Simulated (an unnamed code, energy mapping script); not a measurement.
# Spin model of EuP from collinear orders, part 3 of 3

Wanted: the magnetic order of EuP, its couplings and an estimate of its ordering temperature, by PBE+U (6 eV).

PBE with U = 6 eV on Eu f, ortho-atomic projectors; plane waves, U on orthogonalised atomic orbitals unless named otherwise, collinear spin, no spin–orbit coupling.

So far. Step 8 (Run 5 (parallel; cell C, 6 atoms)): The run ends ferromagnetic. For each magnetic atom its energy differs from the parallel run of the first cell by 0.15 meV, an error that one common reference would have brought in. Step 9 (Uncompensated ++− start in cell C (6 atoms)): The run ends ferrimagnetic, 18.85 meV a magnetic atom below the parallel order of its cell (energies taken at zero occupation width, not the printed F).

## Step 10: Parallel start in cell D (6 atoms)

A new cell needs its own zero of energy.

This run holds the same structure in another cell (b 4.183 → 5.916 Å, c 10.247 → 7.246 Å, α 90.0 → 114.1°, β 90.0 → 106.8°, γ 120.0 → 90.0°).

The input, input.yaml:

```yaml
crystal:
  lattice:
    - [0.0, -2.958073339, -2.958073339]
    - [-5.916146678, 0.0, 0.0]
    - [2.958073339, 5.916146678, -2.958073339]
  atoms:
    - { symbol: Eu, position: [0.666666667, 0.666666667, 0.333333333], spin: 7.0 }
    - { symbol: Eu, position: [0.333333333, 0.333333333, 0.666666667], spin: 7.0 }
    - { symbol: Eu, position: [0.0, 0.0, 0.0], spin: 7.0 }
    - { symbol: P, position: [0.666666667, 0.166666667, 0.333333333] }
    - { symbol: P, position: [0.333333333, 0.833333333, 0.666666667] }
    - { symbol: P, position: [0.0, 0.5, 0.0] }
magnetization:
  spin_polarized: true
kpoints:
  mp_grid: { grid: [10, 10, 10] }
hamiltonian:
  xc: pbe
  hubbard:
    sites:
      - { species: Eu, l: f, u_eff: 6.0 }
      - { site: 0, l: f, u_eff: 6.0, starting_ns: [{ spin: up, occupation_matrix: eu1_major }, { spin: down, occupation_matrix: eu1_minor }] }
      - { site: 1, l: f, u_eff: 6.0, starting_ns: [{ spin: up, occupation_matrix: eu1_major }, { spin: down, occupation_matrix: eu1_minor }] }
      - { site: 2, l: f, u_eff: 6.0, starting_ns: [{ spin: up, occupation_matrix: eu1_major }, { spin: down, occupation_matrix: eu1_minor }] }
    projectors: ortho-atomic
    occupation_matrices:
      eu1_major:
        matrix:
          - [0.953, 0.0, 0.0, 0.0, 0.0, 0.0, 0.0]
          - [0.0, 0.973, 0.0, 0.0, 0.0, 0.016, 0.0]
          - [0.0, 0.0, 0.973, 0.0, 0.0, 0.0, -0.016]
          - [0.0, 0.0, 0.0, 0.985, 0.0, 0.0, 0.0]
          - [0.0, 0.0, 0.0, 0.0, 0.995, 0.0, 0.0]
          - [0.0, 0.016, 0.0, 0.0, 0.0, 0.965, 0.0]
          - [0.0, 0.0, -0.016, 0.0, 0.0, 0.0, 0.965]
      eu1_minor:
        matrix:
          - [0.003, 0.0, 0.0, 0.0, 0.0, 0.0, 0.0]
          - [0.0, 0.002, 0.0, 0.0, 0.0, -0.001, 0.0]
          - [0.0, 0.0, 0.002, 0.0, 0.0, 0.0, 0.001]
          - [0.0, 0.0, 0.0, 0.001, 0.0, 0.0, 0.0]
          - [0.0, 0.0, 0.0, 0.0, 0.001, 0.0, 0.0]
          - [0.0, -0.001, 0.0, 0.0, 0.0, 0.002, 0.0]
          - [0.0, 0.0, 0.001, 0.0, 0.0, 0.0, 0.002]
scf:
  occupations: { method: fermi_dirac, width: 0.1 }
output:
  eigenvalues: true
```

The run is started by

```console
$ dft run input.yaml --threads 4 --pin off --max-ram 8192MiB --backend cpu --events-out ev --progress --plain --runs-dir out
```

Numbers of over 12 decimals in the logs are rounded to 6 here.

Output:

```text
[...]
Crystal: 6 atoms, lattice volume = 155.302 Å³
Basis set: ecut = 420 eV, 2995 PW (Γ)
Bands: 53, of which v1, the nominal top of the filled ones, is band 33 counted from 1 (32 counted from 0)
Symmetry: 12 space group operations
k-points: 282 of 1000
[...]
Starting moments: Σ|m| = 21 μB on 3 of 6 sites
[...]
k-point 0 ↑: bands = [... 29 lower, 7.6675, 7.6678, 7.6689, 7.6834, 7.6834, 7.7984, 7.7984, 7.8195, ... 16 higher]
  k-point 1 ↑: bands = [... 29 lower, 7.6176, 7.6628, 7.6645, 7.6684, 7.7483, 7.7743, 7.8193, 7.8377, ... 16 higher]
  k-point 2 ↑: bands = [... 29 lower, 7.6073, 7.6488, 7.6558, 7.6672, 7.7471, 7.7555, 7.7995, 7.8054, ... 16 higher]
  k-point 281 ↓: bands = [... 29 lower, 14.5813, 14.8181, 15.5630, 15.7098, 15.7263, 15.9750, 16.0689, 16.6833, ... 16 higher]
Occupation matrices written to <dir>
[key lines of the parts left out:]
SCF converged after 18 iterations
Magnetization: 19.8462 μB (42.9231 up, 23.0769 down)
Free energy (F): -28570.661426 eV
Fermi energy:    8.688050 eV
```

Elapsed: 4.2 min, on 4 threads of Arm Neoverse V1, shared host; peak memory 3.5 GiB.

The run ends ferromagnetic. For each magnetic atom its energy differs from the parallel run of the first cell by 0.63 meV, an error that one common reference would have brought in.

## Step 11: Uncompensated ++− start in cell D (6 atoms)

This order reverses 6.67 of the 12 neighbours at 4.18 Å, 2.67 of the 6 neighbours at 5.92 Å and 8 of the 24 neighbours at 7.25 Å, counted for an average magnetic atom.

input.yaml, as its differences from that of step 10:

```diff
@@ -8,3 +8,3 @@
     - { symbol: Eu, position: [0.333333333, 0.333333333, 0.666666667], spin: 7.0 }
-    - { symbol: Eu, position: [0.0, 0.0, 0.0], spin: 7.0 }
+    - { symbol: Eu, position: [0.0, 0.0, 0.0], spin: -7.0 }
     - { symbol: P, position: [0.666666667, 0.166666667, 0.333333333] }
@@ -23,3 +23,3 @@
       - { site: 1, l: f, u_eff: 6.0, starting_ns: [{ spin: up, occupation_matrix: eu1_major }, { spin: down, occupation_matrix: eu1_minor }] }
-      - { site: 2, l: f, u_eff: 6.0, starting_ns: [{ spin: up, occupation_matrix: eu1_major }, { spin: down, occupation_matrix: eu1_minor }] }
+      - { site: 2, l: f, u_eff: 6.0, starting_ns: [{ spin: up, occupation_matrix: eu1_minor }, { spin: down, occupation_matrix: eu1_major }] }
     projectors: ortho-atomic
```

Output:

```text
[...]
Crystal: 6 atoms, lattice volume = 155.302 Å³
Basis set: ecut = 420 eV, 2995 PW (Γ)
Bands: 53, of which v1, the nominal top of the filled ones, is band 33 counted from 1 (32 counted from 0)
Symmetry: 4 space group operations
k-points: 282 of 1000
[...]
Starting moments: Σ|m| = 21 μB on 3 of 6 sites
[...]
k-point 0 ↑: bands = [... 29 lower, 7.8124, 7.8490, 7.8570, 7.9097, 8.1703, 8.3937, 10.0548, 10.0557, ... 16 higher]
  k-point 1 ↑: bands = [... 29 lower, 7.7859, 7.8018, 7.8792, 8.0120, 8.1030, 8.5286, 9.8262, 9.9162, ... 16 higher]
  k-point 2 ↑: bands = [... 29 lower, 7.7654, 7.8315, 8.0676, 8.0921, 8.1701, 8.7617, 9.3457, 9.5846, ... 16 higher]
  k-point 281 ↓: bands = [... 29 lower, 7.9601, 8.0825, 12.9266, 12.9848, 13.5072, 13.6381, 13.9692, 14.4333, ... 16 higher]
Occupation matrices written to <dir>
[key lines of the parts left out:]
SCF converged after 19 iterations
Magnetization: 6.6310 μB (36.3155 up, 29.6845 down)
Free energy (F): -28570.687760 eV
Fermi energy:    8.720551 eV
```

The job ended after 3.2 min (4 threads; peak memory 3.6 GiB).

The run ends ferrimagnetic, 8.89 meV a magnetic atom below the parallel order of its cell (energies taken at zero occupation width, not the printed F).

## Step 12: Order 9: parallel, cell E of 6 atoms

A new cell needs its own zero of energy.

This run holds the same structure in another cell (b 5.916 → 4.183 Å, c 7.246 → 9.354 Å, α 114.1 → 102.9°, β 106.8 → 102.9°).

input.yaml, as its differences from that of step 11:

```diff
@@ -2,12 +2,12 @@
   lattice:
-    - [0.0, -2.958073339, -2.958073339]
-    - [-5.916146678, 0.0, 0.0]
-    - [2.958073339, 5.916146678, -2.958073339]
+    - [0.0, 2.958073339, 2.958073339]
+    - [0.0, 2.958073339, -2.958073339]
+    - [-8.874220017, -2.958073339, 0.0]
   atoms:
+    - { symbol: Eu, position: [0.0, 0.0, 0.0], spin: 7.0 }
+    - { symbol: Eu, position: [0.333333333, 0.333333333, 0.666666667], spin: 7.0 }
     - { symbol: Eu, position: [0.666666667, 0.666666667, 0.333333333], spin: 7.0 }
-    - { symbol: Eu, position: [0.333333333, 0.333333333, 0.666666667], spin: 7.0 }
-    - { symbol: Eu, position: [0.0, 0.0, 0.0], spin: -7.0 }
-    - { symbol: P, position: [0.666666667, 0.166666667, 0.333333333] }
-    - { symbol: P, position: [0.333333333, 0.833333333, 0.666666667] }
-    - { symbol: P, position: [0.0, 0.5, 0.0] }
+    - { symbol: P, position: [0.833333333, 0.833333333, 0.666666667] }
+    - { symbol: P, position: [0.166666667, 0.166666667, 0.333333333] }
+    - { symbol: P, position: [0.5, 0.5, 0.0] }
 magnetization:
@@ -23,3 +23,3 @@
       - { site: 1, l: f, u_eff: 6.0, starting_ns: [{ spin: up, occupation_matrix: eu1_major }, { spin: down, occupation_matrix: eu1_minor }] }
-      - { site: 2, l: f, u_eff: 6.0, starting_ns: [{ spin: up, occupation_matrix: eu1_minor }, { spin: down, occupation_matrix: eu1_major }] }
+      - { site: 2, l: f, u_eff: 6.0, starting_ns: [{ spin: up, occupation_matrix: eu1_major }, { spin: down, occupation_matrix: eu1_minor }] }
     projectors: ortho-atomic
```

Output:

```text
[...]
Crystal: 6 atoms, lattice volume = 155.302 Å³
Basis set: ecut = 420 eV, 3001 PW (Γ)
Bands: 53, of which v1, the nominal top of the filled ones, is band 33 counted from 1 (32 counted from 0)
Symmetry: 24 space group operations
k-points: 171 of 1000
[...]
Starting moments: Σ|m| = 21 μB on 3 of 6 sites
[...]
k-point 0 ↑: bands = [... 29 lower, 7.6671, 7.6681, 7.6681, 7.6843, 7.6843, 7.6843, 7.6843, 7.8793, ... 16 higher]
  k-point 1 ↑: bands = [... 29 lower, 7.6658, 7.6666, 7.6666, 7.6690, 7.6690, 7.6994, 7.6994, 7.8410, ... 16 higher]
  k-point 2 ↑: bands = [... 29 lower, 7.6555, 7.6555, 7.6620, 7.6623, 7.6623, 7.7126, 7.7126, 7.8150, ... 16 higher]
  k-point 170 ↓: bands = [... 29 lower, 14.6444, 14.7148, 14.7148, 14.7216, 16.0304, 16.0304, 16.6697, 16.6704, ... 16 higher]
Occupation matrices written to <dir>
[key lines of the parts left out:]
SCF converged after 19 iterations
Magnetization: 19.8359 μB (42.9179 up, 23.0821 down)
Free energy (F): -28570.661407 eV
Fermi energy:    8.688357 eV
```

It took 2.3 min on 4 threads; peak memory 2.3 GiB; 7.9 min of CPU time.

The run ends ferromagnetic. For each magnetic atom its energy differs from the parallel run of the first cell by 0.57 meV, an error that one common reference would have brought in.

## Step 13: Uncompensated ++− start in cell E (6 atoms)

This order reverses 5.33 of the 12 neighbours at 4.18 Å, 1.33 of the 6 neighbours at 5.92 Å and 16 of the 24 neighbours at 7.25 Å, counted for an average magnetic atom.

input.yaml, as its differences from that of step 12:

```diff
@@ -8,3 +8,3 @@
     - { symbol: Eu, position: [0.333333333, 0.333333333, 0.666666667], spin: 7.0 }
-    - { symbol: Eu, position: [0.666666667, 0.666666667, 0.333333333], spin: 7.0 }
+    - { symbol: Eu, position: [0.666666667, 0.666666667, 0.333333333], spin: -7.0 }
     - { symbol: P, position: [0.833333333, 0.833333333, 0.666666667] }
@@ -23,3 +23,3 @@
       - { site: 1, l: f, u_eff: 6.0, starting_ns: [{ spin: up, occupation_matrix: eu1_major }, { spin: down, occupation_matrix: eu1_minor }] }
-      - { site: 2, l: f, u_eff: 6.0, starting_ns: [{ spin: up, occupation_matrix: eu1_major }, { spin: down, occupation_matrix: eu1_minor }] }
+      - { site: 2, l: f, u_eff: 6.0, starting_ns: [{ spin: up, occupation_matrix: eu1_minor }, { spin: down, occupation_matrix: eu1_major }] }
     projectors: ortho-atomic
```

Output:

```text
[...]
Crystal: 6 atoms, lattice volume = 155.302 Å³
Basis set: ecut = 420 eV, 3001 PW (Γ)
Bands: 53, of which v1, the nominal top of the filled ones, is band 33 counted from 1 (32 counted from 0)
Symmetry: 8 space group operations
k-points: 171 of 1000
[...]
Starting moments: Σ|m| = 21 μB on 3 of 6 sites
[...]
k-point 0 ↑: bands = [... 29 lower, 7.6698, 7.9201, 9.0672, 9.0672, 9.4205, 9.4205, 10.0272, 10.0685, ... 16 higher]
  k-point 1 ↑: bands = [... 29 lower, 7.6685, 7.9305, 9.0719, 9.0719, 9.4251, 9.4251, 9.9102, 9.9803, ... 16 higher]
  k-point 2 ↑: bands = [... 29 lower, 7.6647, 7.9637, 9.0848, 9.0848, 9.4389, 9.4389, 9.5462, 9.9000, ... 16 higher]
  k-point 170 ↓: bands = [... 29 lower, 9.1178, 9.1458, 9.9316, 11.5107, 11.9183, 13.9613, 14.2683, 14.2998, ... 16 higher]
Occupation matrices written to <dir>
[key lines of the parts left out:]
SCF converged after 21 iterations
Magnetization: 6.6203 μB (36.3102 up, 29.6898 down)
Free energy (F): -28570.672210 eV
Fermi energy:    8.713230 eV
```

Wall time 2.3 min (4 threads); peak memory 2.4 GiB.

The run ends ferrimagnetic, 2.82 meV a magnetic atom below the parallel order of its cell (energies taken at zero occupation width, not the printed F).

## Step 14: The fit

Each energy difference is a sum of couplings weighted by the pairs that the order reverses. A few near shells are fitted to the differences by least squares. Energies are those extrapolated to zero occupation width, not the free energies F.

Energies from the parallel order of the same cell:

```csv
order,atoms,energy (meV a magnetic atom),moments (μB),moments kept as typed,"opposed neighbours at 4.18, 5.92, 7.25 Å"
parallel in cell A,4,0.00,6.70,yes,"0, 0, 0"
compensated +− in cell A,4,-17.41,6.74,yes,"6, 6, 12"
parallel in cell B,4,0.00,6.70,yes,"0, 0, 0"
compensated +− in cell B,4,-0.37,6.72,yes,"8, 0, 16"
parallel in cell C,6,0.00,6.70,yes,"0, 0, 0"
uncompensated ++− in cell C,6,-18.85,6.72 to 6.74,yes,"4, 4, 12"
parallel in cell D,6,0.00,6.70,yes,"0, 0, 0"
uncompensated ++− in cell D,6,-8.89,6.72 to 6.74,yes,"6.67, 2.67, 8"
parallel in cell E,6,0.00,6.70,yes,"0, 0, 0"
uncompensated ++− in cell E,6,-2.82,6.72 to 6.73,yes,"5.33, 1.33, 16"
```

Fitted to E = −Σ J e·e over ordered pairs of unit vectors (J > 0 favours parallel moments):

```csv
pair,distance (Å),neighbours,J (meV)
Eu–Eu,4.18,12,0.200
Eu–Eu,5.92,6,-1.72
Eu–Eu,7.25,24,-0.0884
```

Adding the shell at 8.37 Å gives 0.24, -1.7, -0.082 and -0.13 meV.

Limits of this fit: it misses the energies by up to 4.6 meV, so no temperature is drawn; it ranks the two lowest orders otherwise than their energies do.

## Step 15: What came out

```
lowest order tried                    : uncompensated ++− in cell C
largest fitted value, Eu–Eu at 5.92 Å : -1.72 meV
```

In words: Of the orders tried, EuP prefers the order “uncompensated ++− in cell C” under PBE+U (6 eV), with 4 of 12 neighbours at 4.18 Å, 4 of 6 neighbours at 5.92 Å and 12 of 24 neighbours at 7.25 Å opposed. The largest fitted coupling is the Eu–Eu pair at 5.92 Å, antiferromagnetic at -1.7 meV. The orders also reverse pairs at 8.37 Å, which are not fitted, so the fitted values hold their part too. With 5 differences for 3 couplings the fit misses by 4.6 meV at most, which is not small: farther shells, terms beyond the Heisenberg form or the mesh can cause that. In the fitted orders moments change by up to 0.6 % against the parallel run of the same cell, so their size stays put. Every order is gapless on its mesh at this level. In a metal exchange reaches farther, and a short model of fixed moments is less apt.

[Logs and program files are shortened in this print: banners, set-up blocks, solver, clock and traceback lines can be left out without a mark of their own.]

[Logs are printed without paths, hosts, clocks, repeated set-up lines and the standing remarks that a program may print on its own settings, such as how far it seeks lower states.]

[Hosts, paths, dates, database ids (printed as entryN), source tags and the programs' standing remarks are cut or masked in the printed files.]

[Where a cell is said to come from a database of computed structures, the database is the Materials Project.]
